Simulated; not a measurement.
# K_Lu (site 1) in K3LuF6 (P2_1/c), charge 0

How does the lattice of K3LuF6 (P2_1/c) respond to K_Lu (site 1) at charge 0, and which states lie at the filling edge? The model is a cell of 60 host atoms with 1 Lu taken out and 1 K put in.

Program: an electronic-structure code. Level of theory: plane-wave PAW DFT, PBEsol; relaxation and single points of a defect supercell. Results are calculated unless marked as measured.

In doubt: warnings of the run leave room for a lower electronic state, so energies may not be the lowest and differences between runs may mislead.

## 1. The starting structure

The cell holds 60 atoms: 19 K, 5 Lu and 36 F. Cell: a = 14.077 Å, b = 9.014 Å, c = 10.807 Å, α = 66.9°, β = 120.1°, γ = 106.3°. It derives from K3LuF6 (space group P2_1/c). Nearest the centre at fractional (0.333, 0.667, 0.000): K23 at 0.00 Å, F58 at 2.13 Å, F56 at 2.13 Å, F44 at 2.13 Å, F46 at 2.13 Å, F34 at 2.14 Å, F32 at 2.14 Å, K17 at 3.70 Å.

The host's dielectric constants go in as inputs: (2.05, 2.05, 2.03) for the electrons alone, principal values (6.91, 7.70, 17.26) with the ions, computed on the host (DFPT, PBEsol).

The cell's shortest repeat is 9.0 Å.

## 2. Geometry, PBEsol

Random displacements of about 0.05 Å break the site symmetry at the start, so that the relaxation can reach a distorted minimum if there is one. Forces are taken at one point at (¼, ¼, ¼).

A first try with fixed occupations did not converge (60 cycles in all, 70 s). This run has a Fermi–Dirac width of 0.01 eV.

File q0.relax_smeared/input.yaml:

```yaml
crystal:
  lattice:
    - [12.48474576, 6.50322282, -0.0148474]
    - [-6.24237288, 6.50322282, 0.0074237]
    - [-6.10451582, 0.0, 8.91719042]
  atoms:
    - { symbol: K, position: [0.0, 0.5, 0.0] }
    - { symbol: K, position: [0.33333333, 0.16666667, 0.0] }
    - { symbol: K, position: [0.66666667, 0.83333333, 0.0] }
    - { symbol: K, position: [0.16666667, 0.83333333, 0.5] }
    - { symbol: K, position: [0.5, 0.5, 0.5] }
    - { symbol: K, position: [0.83333333, 0.16666667, 0.5] }
    - { symbol: K, position: [0.25926036, 0.79369451, 0.24338092] }
    - { symbol: K, position: [0.59259369, 0.46036118, 0.24338092] }
    - { symbol: K, position: [0.92592702, 0.12702785, 0.24338092] }
    - { symbol: K, position: [0.07407298, 0.87297215, 0.75661908] }
    - { symbol: K, position: [0.40740631, 0.53963882, 0.75661908] }
    - { symbol: K, position: [0.74073964, 0.20630549, 0.75661908] }
    - { symbol: K, position: [0.27604289, 0.27691198, 0.25661908] }
    - { symbol: K, position: [0.60937622, 0.94357865, 0.25661908] }
    - { symbol: K, position: [0.94270956, 0.61024531, 0.25661908] }
    - { symbol: K, position: [0.05729044, 0.38975469, 0.74338092] }
    - { symbol: K, position: [0.39062378, 0.05642135, 0.74338092] }
    - { symbol: K, position: [0.72395711, 0.72308802, 0.74338092] }
    - { symbol: Lu, position: [0.16666667, 0.33333333, 0.5] }
    - { symbol: Lu, position: [0.5, 0.0, 0.5] }
    - { symbol: Lu, position: [0.83333333, 0.66666667, 0.5] }
    - { symbol: Lu, position: [0.0, 0.0, 0.0] }
    - { symbol: K, position: [0.33333333, 0.66666667, 0.0] }
    - { symbol: Lu, position: [0.66666667, 0.33333333, 0.0] }
    - { symbol: F, position: [0.17305622, 0.59188998, 0.4246761] }
    - { symbol: F, position: [0.50638955, 0.25855664, 0.4246761] }
    - { symbol: F, position: [0.83972289, 0.92522331, 0.4246761] }
    - { symbol: F, position: [0.16027711, 0.07477669, 0.5753239] }
    - { symbol: F, position: [0.49361045, 0.74144336, 0.5753239] }
    - { symbol: F, position: [0.82694378, 0.40811002, 0.5753239] }
    - { symbol: F, position: [0.17024124, 0.09470495, 0.0753239] }
    - { symbol: F, position: [0.50357458, 0.76137162, 0.0753239] }
    - { symbol: F, position: [0.83690791, 0.42803828, 0.0753239] }
    - { symbol: F, position: [0.16309209, 0.57196172, 0.9246761] }
    - { symbol: F, position: [0.49642542, 0.23862838, 0.9246761] }
    - { symbol: F, position: [0.82975876, 0.90529505, 0.9246761] }
    - { symbol: F, position: [0.11139085, 0.32784885, 0.27833662] }
    - { symbol: F, position: [0.44472418, -0.00548448, 0.27833662] }
    - { symbol: F, position: [0.77805752, 0.66118219, 0.27833662] }
    - { symbol: F, position: [0.22194248, 0.33881781, 0.72166338] }
    - { symbol: F, position: [0.55527582, 1.00548448, 0.72166338] }
    - { symbol: F, position: [0.88860915, 0.67215115, 0.72166338] }
    - { symbol: F, position: [0.01476895, 0.92447075, 0.22166338] }
    - { symbol: F, position: [0.34810229, 0.59113742, 0.22166338] }
    - { symbol: F, position: [0.68143562, 0.25780408, 0.22166338] }
    - { symbol: F, position: [0.31856438, 0.74219592, 0.77833662] }
    - { symbol: F, position: [0.65189771, 0.40886258, 0.77833662] }
    - { symbol: F, position: [0.98523105, 0.07552925, 0.77833662] }
    - { symbol: F, position: [-0.0010735, 0.32239827, 0.4506816] }
    - { symbol: F, position: [0.33225983, 0.98906493, 0.4506816] }
    - { symbol: F, position: [0.66559316, 0.6557316, 0.4506816] }
    - { symbol: F, position: [0.33440684, 0.3442684, 0.5493184] }
    - { symbol: F, position: [0.66774017, 0.01093507, 0.5493184] }
    - { symbol: F, position: [1.0010735, 0.67760173, 0.5493184] }
    - { symbol: F, position: [0.04862335, 0.77270142, 0.0493184] }
    - { symbol: F, position: [0.38195668, 0.43936808, 0.0493184] }
    - { symbol: F, position: [0.71529001, 0.10603475, 0.0493184] }
    - { symbol: F, position: [0.28470999, 0.89396525, 0.9506816] }
    - { symbol: F, position: [0.61804332, 0.56063192, 0.9506816] }
    - { symbol: F, position: [0.95137665, 0.22729858, 0.9506816] }
  host:
    repeats: [1, 1, 1]
    atoms:
      - { symbol: K, position: [0.0, 0.5, 0.0] }
      - { symbol: K, position: [0.33333333, 0.16666667, 0.0] }
      # ... 58 more atoms of the perfect host
basis:
  ecutwfc: 420
  xc_grid: 2
hamiltonian:
  xc: pbesol
kpoints:
  mp_grid: { grid: [1, 1, 1], shift: [0.25, 0.25, 0.25] }
scf:
  occupations: { method: fermi_dirac, width: 0.01 }
  max_iter: 60
output:
  forces: true
  charged_corrections:
    epsilon: [2.05, 2.05, 2.03]
    static_epsilon: [[8.0, 0.0, -3.17], [0.0, 7.7, 0.0], [-3.17, 0.0, 16.17]]
    defect_position: [0.333333, 0.666667, 0.0]
relax:
  f_tol: 0.02
  max_steps: 80
  random_displacement: { amplitude: 0.05, seed: 2885 }
checkpoint:
  write: "../q0.relax_smeared.run"
  compress: false
  write_wavefunctions: true
  write_every: 100000
```

Launch:

```
$ dft run input.yaml --threads 4 --pin off --max-ram 7536MiB --backend cpu --events-out ev --progress --plain --runs-dir out
```

Numbers of over 12 decimals in the logs are rounded to 6 here.

The program printed:

```text
[... repeated set-up lines and file paths are left out, and long positions are rounded to six places ...]
Engine: dft, x86_64-unknown-linux-gnu
Pseudopotentials: kind: paw
Pseudopotential: K, paw, valence charge 9, recommended cutoff 420 eV (normal), K.paw
Pseudopotential: Lu, paw, valence charge 25, recommended cutoff 420 eV (normal), Lu.paw
Pseudopotential: F, paw, valence charge 7, recommended cutoff 420 eV (normal), F.paw
Functional definition: PBEsol
  exchange = pbesol_x
  correlation = pbesol_c
Crystal: 60 atoms, lattice volume = 1085.110 Å³
Basis set: ecut = 420 eV, 21221 PW (Γ), exchange–correlation on 192×128×150 points (8 copies of the dense FFT grid, shifted against one another)
Bands: 334, of which v1, the nominal top of the filled ones, is band 274 counted from 1 (273 counted from 0)
Symmetry: 1 space group operations
k-points: 1
Non-local potential: K, projectors of the file, l = 0: 3, l = 1: 2, l = 2: 2
Non-local potential: Lu, projectors of the file, l = 0: 3, l = 1: 2, l = 2: 2, l = 3: 3
Non-local potential: F, projectors of the file, l = 0: 2, l = 1: 2, l = 2: 1
PAW form: soft (Blöchl's): semilocal exchange-correlation on the pseudo side does not see the compensation charge
PAW frozen core: K, regenerated for the run's functional, and the local potential with it (the file was generated under x = pbe(κ = 0.804, μ = 0.219515), c = pbe(β = 0.066725))
PAW frozen core: Lu, regenerated for the run's functional, and the local potential with it (the file was generated under x = pbe(κ = 0.804, μ = 0.219515), c = pbe(β = 0.066725))
PAW frozen core: F, regenerated for the run's functional, and the local potential with it (the file was generated under x = pbe(κ = 0.804, μ = 0.219515), c = pbe(β = 0.066725))
PAW one-centre angular grid: K, 110 points (default); XC on 64 Gauss nodes
PAW one-centre angular grid: Lu, 590 points (default); XC on 64 Gauss nodes
PAW one-centre angular grid: F, 110 points (default); XC on 64 Gauss nodes
Initial density: superposition of atomic densities (neutral atoms: chi_scale 0, normalization atom), corrected by the library's trained network
Initial wavefunctions: pseudopotential atomic-orbital guess
Functional: x = pbesol(κ = 0.804, μ = 0.123457), c = pbesol(β = 0.046)
SCF iter   1: F=—  HF=-130762.365715 eV  |F-HF|=—  |Δ(HF+E_count)|=         —  Δρ=3.15e-2  dr2=1.14e1  ethr=1.77e-3  ⟨swp⟩=6.0  Hψ=1278  notcnv=0  defer=31
preconditioner: auto → LDOS  [insulator: Δε(μ)=0.078 eV  Ē_g=17.208 eV  σ=0.010 eV  W_gap=0.96  n_scr=270 (ndim 8)  ℏωp=26.1 eV  f_vac=0.207  D(μ)=7.66/eV (n_scr^D=24)  ε∞_Penn≈3.3  β→1.0]
SCF iter   2: F=—  HF=-130765.123361 eV  |F-HF|=—  |Δ(HF+E_count)|=    2.76e0  Δρ=6.55e-2  dr2=6.14e1  ethr=1.77e-3  ⟨swp⟩=3.0  Hψ=648  notcnv=0  defer=55  recentre
SCF iter   3: F=—  HF=-130763.187989 eV  |F-HF|=—  |Δ(HF+E_count)|=    1.94e0  Δρ=3.86e-2  dr2=1.58e1  ethr=1.77e-3  ⟨swp⟩=3.0  Hψ=629  notcnv=0  defer=54
SCF iter   4: F=—  HF=-130762.859357 eV  |F-HF|=—  |Δ(HF+E_count)|=   3.29e-1  Δρ=4.03e-2  dr2=1.70e1  ethr=1.77e-3  ⟨swp⟩=2.0  Hψ=445  notcnv=0  defer=55
SCF iter   5: F=—  HF=-130761.994457 eV  |F-HF|=—  |Δ(HF+E_count)|=   8.65e-1  Δρ=3.46e-2  dr2=1.24e1  ethr=1.77e-3  ⟨swp⟩=2.0  Hψ=488  notcnv=0  defer=55
SCF iter   6: F=—  HF=-130761.557151 eV  |F-HF|=—  |Δ(HF+E_count)|=   4.37e-1  Δρ=3.26e-2  dr2=1.13e1  ethr=1.77e-3  ⟨swp⟩=3.0  Hψ=398  notcnv=0  defer=51
SCF iter   7: F=—  HF=-130761.427550 eV  |F-HF|=—  |Δ(HF+E_count)|=   1.30e-1  Δρ=3.63e-2  dr2=1.41e1  ethr=1.77e-3  ⟨swp⟩=2.0  Hψ=318  notcnv=0  defer=51
SCF iter   8: F=—  HF=-130761.600454 eV  |F-HF|=—  |Δ(HF+E_count)|=   1.73e-1  Δρ=3.64e-2  dr2=1.42e1  ethr=1.77e-3  ⟨swp⟩=1.0  Hψ=385  notcnv=0  defer=51
SCF iter   9: F=—  HF=-130761.709149 eV  |F-HF|=—  |Δ(HF+E_count)|=   1.09e-1  Δρ=3.50e-2  dr2=1.32e1  ethr=1.77e-3  ⟨swp⟩=1.0  Hψ=279  notcnv=0  defer=51
SCF iter  10: F=—  HF=-130762.063868 eV  |F-HF|=—  |Δ(HF+E_count)|=   3.55e-1  Δρ=2.77e-2  dr2=7.98e0  ethr=1.77e-3  ⟨swp⟩=2.0  Hψ=386  notcnv=0  defer=55
SCF iter  11: F=—  HF=-130761.882167 eV  |F-HF|=—  |Δ(HF+E_count)|=   1.82e-1  Δρ=3.32e-2  dr2=1.17e1  ethr=1.46e-3  ⟨swp⟩=1.0  Hψ=279  notcnv=0  defer=55
SCF iter  12: F=—  HF=-130761.828240 eV  |F-HF|=—  |Δ(HF+E_count)|=   5.39e-2  Δρ=3.35e-2  dr2=1.17e1  ethr=1.46e-3  ⟨swp⟩=1.0  Hψ=385  notcnv=0  defer=55
SCF iter  13: F=—  HF=-130761.636543 eV  |F-HF|=—  |Δ(HF+E_count)|=   1.92e-1  Δρ=2.90e-2  dr2=9.07e0  ethr=1.46e-3  ⟨swp⟩=1.0  Hψ=279  notcnv=0  defer=55
SCF iter  14: F=—  HF=-130761.551472 eV  |F-HF|=—  |Δ(HF+E_count)|=   8.51e-2  Δρ=3.18e-2  dr2=1.06e1  ethr=1.46e-3  ⟨swp⟩=1.0  Hψ=279  notcnv=0  defer=55
SCF iter  15: F=—  HF=-130761.435168 eV  |F-HF|=—  |Δ(HF+E_count)|=   1.16e-1  Δρ=2.25e-2  dr2=5.38e0  ethr=1.46e-3  ⟨swp⟩=1.0  Hψ=385  notcnv=0  defer=55
SCF iter  16: F=—  HF=-130761.308968 eV  |F-HF|=—  |Δ(HF+E_count)|=   1.26e-1  Δρ=3.45e-2  dr2=1.24e1  ethr=9.82e-4  ⟨swp⟩=1.0  Hψ=279  notcnv=0  defer=55  recentre
SCF iter  17: F=—  HF=-130761.152557 eV  |F-HF|=—  |Δ(HF+E_count)|=   1.56e-1  Δρ=2.28e-2  dr2=5.97e0  ethr=9.82e-4  ⟨swp⟩=2.0  Hψ=386  notcnv=0  defer=54
SCF iter  18: F=—  HF=-130761.008684 eV  |F-HF|=—  |Δ(HF+E_count)|=   1.44e-1  Δρ=2.68e-2  dr2=1.01e1  ethr=9.82e-4  ⟨swp⟩=1.0  Hψ=280  notcnv=0  defer=54
SCF iter  19: F=—  HF=-130761.162340 eV  |F-HF|=—  |Δ(HF+E_count)|=   1.54e-1  Δρ=3.22e-2  dr2=1.05e1  ethr=9.82e-4  ⟨swp⟩=2.0  Hψ=346  notcnv=0  defer=54
SCF iter  20: F=—  HF=-130760.883889 eV  |F-HF|=—  |Δ(HF+E_count)|=   2.78e-1  Δρ=3.11e-2  dr2=1.01e1  ethr=9.82e-4  ⟨swp⟩=1.0  Hψ=385  notcnv=0  defer=54
SCF iter  21: F=—  HF=-130760.834830 eV  |F-HF|=—  |Δ(HF+E_count)|=   4.91e-2  Δρ=2.70e-2  dr2=7.67e0  ethr=9.82e-4  ⟨swp⟩=1.0  Hψ=280  notcnv=0  defer=54
SCF iter  22: F=—  HF=-130761.149963 eV  |F-HF|=—  |Δ(HF+E_count)|=   3.15e-1  Δρ=3.33e-2  dr2=1.13e1  ethr=9.82e-4  ⟨swp⟩=1.0  Hψ=280  notcnv=0  defer=54
SCF iter  23: F=—  HF=-130761.390117 eV  |F-HF|=—  |Δ(HF+E_count)|=   2.40e-1  Δρ=3.39e-2  dr2=1.19e1  ethr=9.82e-4  ⟨swp⟩=1.0  Hψ=280  notcnv=0  defer=54
SCF iter  24: F=—  HF=-130762.291847 eV  |F-HF|=—  |Δ(HF+E_count)|=   9.02e-1  Δρ=3.77e-2  dr2=1.49e1  ethr=9.82e-4  ⟨swp⟩=2.0  Hψ=531  notcnv=0  defer=55
SCF iter  25: F=—  HF=-130763.710491 eV  |F-HF|=—  |Δ(HF+E_count)|=    1.42e0  Δρ=4.27e-2  dr2=1.91e1  ethr=9.82e-4  ⟨swp⟩=3.0  Hψ=519  notcnv=0  defer=55
SCF iter  26: F=—  HF=-130768.909295 eV  |F-HF|=—  |Δ(HF+E_count)|=    5.20e0  Δρ=5.56e-2  dr2=3.19e1  ethr=9.82e-4  ⟨swp⟩=4.0  Hψ=650  notcnv=0  defer=55
[...]
SCF iter   2: F=—  HF=-130763.173261 eV  |F-HF|=—  |Δ(HF+E_count)|=   1.45e-2  Δρ=8.52e-3  dr2=4.00e-1  ethr=1.19e-4  ⟨swp⟩=2.0  Hψ=389  notcnv=0  defer=55
SCF iter   3: F=—  HF=-130763.168522 eV  |F-HF|=—  |Δ(HF+E_count)|=   4.74e-3  Δρ=3.04e-3  dr2=1.09e-1  ethr=7.29e-5  ⟨swp⟩=2.0  Hψ=283  notcnv=0  defer=55
SCF iter   4: F=—  HF=-130763.170452 eV  |F-HF|=—  |Δ(HF+E_count)|=   1.93e-3  Δρ=3.46e-3  dr2=1.35e-1  ethr=1.99e-5  ⟨swp⟩=2.0  Hψ=283  notcnv=0  defer=55
SCF iter   5: F=—  HF=-130763.170093 eV  |F-HF|=—  |Δ(HF+E_count)|=   3.59e-4  Δρ=2.57e-3  dr2=7.89e-2  ethr=1.99e-5  ⟨swp⟩=1.0  Hψ=279  notcnv=0  defer=55
SCF iter   6: F=—  HF=-130763.170339 eV  |F-HF|=—  |Δ(HF+E_count)|=   2.46e-4  Δρ=1.81e-3  dr2=4.49e-2  ethr=1.44e-5  ⟨swp⟩=2.0  Hψ=282  notcnv=0  defer=55
SCF iter   7: F=—  HF=-130763.170691 eV  |F-HF|=—  |Δ(HF+E_count)|=   3.52e-4  Δρ=1.38e-3  dr2=2.98e-2  ethr=8.20e-6  ⟨swp⟩=2.0  Hψ=282  notcnv=0  defer=55
SCF iter   8: F=—  HF=-130763.170855 eV  |F-HF|=—  |Δ(HF+E_count)|=   1.64e-4  Δρ=1.08e-3  dr2=1.89e-2  ethr=5.45e-6  ⟨swp⟩=1.0  Hψ=279  notcnv=0  defer=55
SCF iter   9: F=—  HF=-130763.171232 eV  |F-HF|=—  |Δ(HF+E_count)|=   3.77e-4  Δρ=7.36e-4  dr2=7.73e-3  ethr=3.44e-6  ⟨swp⟩=2.0  Hψ=283  notcnv=0  defer=55
SCF iter  10: F=—  HF=-130763.171253 eV  |F-HF|=—  |Δ(HF+E_count)|=   2.11e-5  Δρ=6.29e-4  dr2=5.76e-3  ethr=1.41e-6  ⟨swp⟩=1.0  Hψ=279  notcnv=0  defer=55
SCF iter  11: F=—  HF=-130763.171204 eV  |F-HF|=—  |Δ(HF+E_count)|=   4.94e-5  Δρ=4.39e-4  dr2=2.72e-3  ethr=1.05e-6  ⟨swp⟩=1.0  Hψ=279  notcnv=0  defer=55
SCF iter  12: F=—  HF=-130763.171300 eV  |F-HF|=—  |Δ(HF+E_count)|=   9.60e-5  Δρ=3.06e-4  dr2=1.33e-3  ethr=4.96e-7  ⟨swp⟩=1.0  Hψ=279  notcnv=0  defer=55
SCF iter  13: F=—  HF=-130763.171320 eV  |F-HF|=—  |Δ(HF+E_count)|=   2.05e-5  Δρ=1.91e-4  dr2=5.69e-4  ethr=2.43e-7  ⟨swp⟩=1.0  Hψ=279  notcnv=0  defer=55
[...]
SCF iter  24: F=—  HF=-130763.171414 eV  |F-HF|=—  |Δ(HF+E_count)|=   1.33e-7  Δρ=3.76e-5  dr2=1.93e-5  ethr=4.75e-9  ⟨swp⟩=1.0  Hψ=279  notcnv=0  defer=55
SCF iter  25: F=—  HF=-130763.171413 eV  |F-HF|=—  |Δ(HF+E_count)|=   1.43e-7  Δρ=3.16e-5  dr2=1.44e-5  ethr=3.52e-9  ⟨swp⟩=1.0  Hψ=279  notcnv=0  defer=55
SCF iter  26: F=—  HF=-130763.171413 eV  |F-HF|=—  |Δ(HF+E_count)|=   1.57e-7  Δρ=2.51e-5  dr2=9.69e-6  ethr=2.62e-9  ⟨swp⟩=1.0  Hψ=279  notcnv=0  defer=55
SCF iter  27: F=—  HF=-130763.171413 eV  |F-HF|=—  |Δ(HF+E_count)|=   5.30e-7  Δρ=1.73e-5  dr2=4.72e-6  ethr=1.77e-9  ⟨swp⟩=1.0  Hψ=279  notcnv=0  defer=55
SCF iter  28: F=—  HF=-130763.171413 eV  |F-HF|=—  |Δ(HF+E_count)|=   9.50e-8  Δρ=1.41e-5  dr2=3.27e-6  ethr=8.62e-10  ⟨swp⟩=1.0  Hψ=279  notcnv=0  defer=55
SCF iter  29: F=—  HF=-130763.171413 eV  |F-HF|=—  |Δ(HF+E_count)|=   2.06e-7  Δρ=1.28e-5  dr2=2.61e-6  ethr=5.97e-10  ⟨swp⟩=1.0  Hψ=279  notcnv=0  defer=55
SCF iter  30: F=—  HF=-130763.171413 eV  |F-HF|=—  |Δ(HF+E_count)|=   1.17e-7  Δρ=1.06e-5  dr2=1.53e-6  ethr=4.77e-10  ⟨swp⟩=1.0  Hψ=279  notcnv=0  defer=55
SCF iter  31: F=—  HF=-130763.171413 eV  |F-HF|=—  |Δ(HF+E_count)|=   2.55e-8  Δρ=8.38e-6  dr2=8.36e-7  ethr=2.80e-10  ⟨swp⟩=1.0  Hψ=279  notcnv=0  defer=55
SCF iter  32: F=—  HF=-130763.171413 eV  |F-HF|=—  |Δ(HF+E_count)|=   1.49e-8  Δρ=5.85e-6  dr2=5.05e-7  ethr=1.53e-10  ⟨swp⟩=1.0  Hψ=279  notcnv=0  defer=55
SCF iter  33: F=—  HF=-130763.171413 eV  |F-HF|=—  |Δ(HF+E_count)|=   2.85e-9  Δρ=5.88e-6  dr2=4.76e-7  ethr=9.21e-11  ⟨swp⟩=1.0  Hψ=279  notcnv=0  defer=55
SCF iter  34: F=—  HF=-130763.171413 eV  |F-HF|=—  |Δ(HF+E_count)|=   1.08e-9  Δρ=4.48e-6  dr2=3.03e-7  ethr=8.68e-11  ⟨swp⟩=1.0  Hψ=279  notcnv=0  defer=55
SCF iter  35: F=—  HF=-130763.171413 eV  |F-HF|=—  |Δ(HF+E_count)|=   2.01e-9  Δρ=4.29e-6  dr2=2.52e-7  ethr=5.52e-11  ⟨swp⟩=1.0  Hψ=279  notcnv=0  defer=55
SCF iter  36: F=-130763.171413 eV  HF=-130763.171413 eV  |F-HF|=6.76e-8  |Δ(HF+E_count)|=  7.57e-10  Δρ=2.41e-6  dr2=7.52e-8  ethr=1.82e-11  ⟨swp⟩=2.0  Hψ=866  notcnv=0
SCF 8 converged in 36 iterations: F = -130763.171413 eV  dr2 = 7.52e-8
relax step   8: F+E_penalty+E_count = -130763.17141317 eV  Δ(F+E_penalty+E_count) = -4.149e-4 eV  max|allowed force component| = 6.746e-3 eV/Å  Δτ_max = 0.0317 Å  (36 SCF iters, accepted)
NSCF: frozen V_eff on 1 k-points
the band table was solved once a step of the walk had ended and its energy, with any forces and stress, was formed, with the checks that follow a solve (1290 applications of the Hamiltonian). They found nothing against the state; [...]
SCF converged after 36 iterations
Free energy (F): -130763.171413 eV
Harris-Foulkes:  -130763.171413 eV  (|F-HF|=6.76e-8)
Internal energy: -130763.120744 eV  (E = F + TS)
E sigma→0 (E₀):  -130763.146078 eV
Entropy (-TS):   -0.050670 eV (-0.844 meV/atom)
Fermi energy:    1.681918 eV
--- Per-component energies (eV) ---
  E_band       = -3988.809620
  E_kinetic    = 14373.664022
  E_local      = -80108.406607  (includes V_loc(G=0)·N_el)
  E_nonlocal   = 5795.649648
  E_hartree    = 32586.970821
  E_xc         = -6474.395235
  E_vxc        = -8079.944248  (∫ρ·V_xc dr)
  E_paw        = -57700.839494  (= ΣΔE_a)
  E_vpaw       = -1143.794943  (= ΣTr[D̂ρ^β])
  E_aug_tail   = 0.073388  (compensation charges beyond the density's cutoff)
  E_ewald      = -39245.375877
  E_core_change = 9.538591  (= ΣΔE_core)
  E_smearing   = -0.050670  (= −TS)
  E_closure    = 0.000000  (closes the sum)
  Σ components = -130763.171413   (vs F -130763.171413, Δ=0.00e0)
--- Forces (eV/Å), atoms counted from 1 ---
  atom   1  K      0.00250423     0.00033659     0.00055335
  atom   2  K     -0.00076077    -0.00131735     0.00021795
  [... 7 atoms left out ...]
  atom  10  K     -0.00096345     0.00159515     0.00123793
  [... 2 atoms left out ...]
  atom  13  K      0.00068812    -0.00304168    -0.00222876
  [... 3 atoms left out ...]
  atom  17  K      0.00162163     0.00088000    -0.00029286
  [... 5 atoms left out ...]
  atom  23  K     -0.00193240     0.00101555    -0.00034422
  [... 8 atoms left out ...]
  atom  32  F     -0.00172594    -0.00331243    -0.00284300
  [... 1 atom left out ...]
  atom  34  F      0.00138502     0.00259962     0.00007069
  [... 9 atoms left out ...]
  atom  44  F     -0.00096194     0.00296504     0.00159592
  [... 1 atom left out ...]
  atom  46  F      0.00211591    -0.00248802    -0.00135133
  [... 9 atoms left out ...]
  atom  56  F     -0.00319242     0.00089865    -0.00035980
  [... 1 atom left out ...]
  atom  58  F      0.00285093    -0.00162550    -0.00059452
  [... 2 atoms left out ...]
  max |Σ_I F_I| component: 3.35e-5 eV/Å
--- Band table (eV) ---
  k-point 0: bands = ["-50.2618", "-50.2609", "-50.2578", "-50.2484", [... 326 left out ...] "12.3623", "12.3869", "12.4491", "12.5169"]
--- Relaxed structure (8 steps of the walk, 8 accepted, 0 SCFs on fresh bases) ---
  F+E_penalty+E_count = -130763.17141317 eV   max|allowed force component| = 6.746e-3 eV/Å
  atoms:
    - { symbol: K, position: [-0.008030, 0.498520, -0.002957] }
    - { symbol: K, position: [0.333064, 0.163035, 0.000400] }
    [... 7 atoms left out ...]
    - { symbol: K, position: [0.070708, 0.868459, 0.748172] }
    [... 2 atoms left out ...]
    - { symbol: K, position: [0.271279, 0.286362, 0.241257] }
    [... 3 atoms left out ...]
    - { symbol: K, position: [0.401913, 0.047553, 0.760981] }
    [... 5 atoms left out ...]
    - { symbol: K, position: [0.332573, 0.668551, -0.000487] }
    [... 8 atoms left out ...]
    - { symbol: F, position: [0.534354, 0.767502, 0.095908] }
    [... 1 atom left out ...]
    - { symbol: F, position: [0.131085, 0.568990, 0.900484] }
    [... 9 atoms left out ...]
    - { symbol: F, position: [0.338334, 0.575592, 0.255719] }
    [... 1 atom left out ...]
    - { symbol: F, position: [0.330041, 0.759740, 0.745018] }
    [... 9 atoms left out ...]
    - { symbol: F, position: [0.390839, 0.396676, 0.087787] }
    [... 1 atom left out ...]
    - { symbol: F, position: [0.273590, 0.943468, 0.894029] }
    [... 2 atoms left out ...]
```

Elapsed: 15 min, on 4 threads of Intel Xeon Platinum 8259CL at 2.50GHz (Skylake/Cascade Lake), shared host; peak memory 2.7 GiB; 54 min of CPU time.

[end of part 1 of 2]

[Logs are printed without paths, hosts, clocks, repeated set-up lines and the standing remarks that a program may print on its own settings, such as how far it seeks lower states.]

[Hosts, paths, dates, database ids (printed as entryN), source tags and the programs' standing remarks are cut or masked in the printed files.]

[A defect's name tells the site on which it was built; relaxed atoms can leave that site.]

[For some hosts the program warned that the k-mesh of the response run may be too coarse for force constants and the static dielectric constant; such warnings are not shown here.]
